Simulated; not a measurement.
All by the program, LDA, independent particles, without spin-orbit coupling, without spin polarisation; meshes and broadenings differ.

Order these by electronic dielectric constant ε∞ (mean of the axes), highest first.
A. PH4Cl (P-43m), 13.3 Å³ an atom
B. KCl (Fm-3m), 31.2 Å³ an atom
C. PbO (P4/nmm), 19.9 Å³ an atom
D. AgCl (Fm-3m), 20.5 Å³ an atom

C (7.38), D (5.97), A (3.80), B (2.68).

For reference: AgCl, least direct gap 3.09 eV, ε∞ = 5.97 along the first axis, strongest peak along the first axis at 4.59 eV; PH4Cl, least direct gap 4.65 eV, ε∞ = 3.80 along the first axis, strongest peak along the first axis at 5.69 eV; KCl, least direct gap 4.74 eV, ε∞ = 2.68 along the first axis, strongest peak along the first axis at 9.95 eV; PbO, least direct gap 2.04 eV, ε∞ = 7.61 along the first axis, strongest peak along the first axis at 3.70 eV.

Note: cells built here by substitution need not match a known phase.

Wall times in the study that this comes from, which may hold more runs than are used here (cutoff 420 eV), on shared hosts:

| run | level | formula | atoms | k-mesh | dense mesh | hardware | wall time |
| --- | --- | --- | --- | --- | --- | --- | --- |
| SCF and bands | PBE | AgCl | 2 | 7×7×7 | – | 4 threads of Intel Xeon Platinum 8488C (Sapphire Rapids) | 6.6 s |
| SCF and optical response | LDA | AgCl | 2 | 7×7×7 | 8×8×8 | 4 threads of Intel Xeon Platinum 8488C (Sapphire Rapids) | 4.3 s |
| cell relaxation | PBE | PH4Cl | 6 | 5×5×5 | – | 2 threads of AMD EPYC 9R45 (Zen 5) | 2.2 s |
| SCF and bands | PBE | PH4Cl | 6 | 5×5×5 | – | 2 threads of AMD EPYC 9R45 (Zen 5) | 1.1 s |
| SCF and optical response | LDA | PH4Cl | 6 | 5×5×5 | 6×6×6 | 2 threads of AMD EPYC 9R45 (Zen 5) | 5.9 s |
| SCF and bands | PBE | KCl | 2 | 6×6×6 | – | 4 threads of Intel Xeon Platinum 8559C (Emerald Rapids) | 1.8 s |
| SCF and optical response | LDA | KCl | 2 | 6×6×6 | 8×8×8 | 4 threads of Intel Xeon Platinum 8559C (Emerald Rapids) | 2.8 s |
| SCF and bands | PBE | PbO | 4 | 6×6×5 | – | 4 threads of Arm Neoverse V2 | 2 s |
| SCF and optical response | LDA | PbO | 4 | 6×6×5 | 8×8×6 | 4 threads of Arm Neoverse V2 | 24 s |
